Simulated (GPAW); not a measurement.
Two runs on GaAs (P6_3mc).

It takes space group P6_3mc (No. 186, hexagonal). Conventional cell: a = 3.994 Å, b = 3.994 Å, c = 6.586 Å, α = 90.00°, β = 90.00°, γ = 120.00°. Nearest to Ga lie 4 As at 2.45 to 2.46 Å. Nearest to As lie 4 Ga at 2.45 to 2.46 Å. Farther neighbours are not listed.

```xyz
4
Lattice="3.9936 0.0000 0.0000 -1.9968 3.4586 0.0000 0.0000 0.0000 6.5861" Properties=species:S:1:pos:R:3 pbc="T T T"
Ga    0.0000    2.3057    6.5861
Ga    1.9968    1.1529    3.2931
As    0.0000    2.3057    2.4633
As    1.9968    1.1529    5.7564
```

The cell and positions are those that the Materials Project relaxed with its own functionals (PBE, PBE+U or r2SCAN), kept fixed. This is not the form that GaAs usually takes at ambient conditions.

The first (GPAW, G0W0 on LDA, PAW, 3×3×2 mesh, 194 bands, screening to 96 eV, Godby-Needs plasmon pole) moved the gap on the mesh from 0.31 eV to 1.50 eV.

Q: What gap does the second give (GPAW, one-shot HSE06 on LDA, PAW, 3×3×2 mesh, static)?

1.32 eV, that is −0.18 eV from the first. A hybrid holds a fixed share of exchange, and no screening is computed.

The 3×3×2 mesh is coarse for this cell, which bears on the long-range parts of exchange and screening.

Wall times in the study that this comes from, which may hold more runs than are used here (GPAW, GaAs, 4 atoms, cutoff 450 eV), all on 4 MPI ranks of Arm Neoverse V1, shared host:

| run | level | k-mesh | bands | screening cutoff | frequencies | wall time |
| --- | --- | --- | --- | --- | --- | --- |
| SCF | LDA | 6×6×4 | – | – | – | 5.5 s |
| states at fixed density | LDA | 3×3×2 | 428 | – | – | 23 s |
| G0W0 | LDA | 3×3×2 | 194 | 96 eV | plasmon pole | 16 s |
| hybrid levels | HSE06 on LDA | 3×3×2 | – | – | – | 2.9 s |

Each time is that of one step. Some steps read the files of earlier runs, which need not all be listed here.

[Paths, hosts, dates, memory and timing lines, banners, echoed tables and standing remarks are left out of the program output.]

[Logs are printed without paths, hosts, clocks, repeated set-up lines and the standing remarks that a program may print on its own settings, such as how far it seeks lower states.]

[Runs of the session that timed out or met a known fault of the program may be left out.]

[Hosts, paths, dates, database ids (printed as entryN), source tags and the programs' standing remarks are cut or masked in the printed files.]
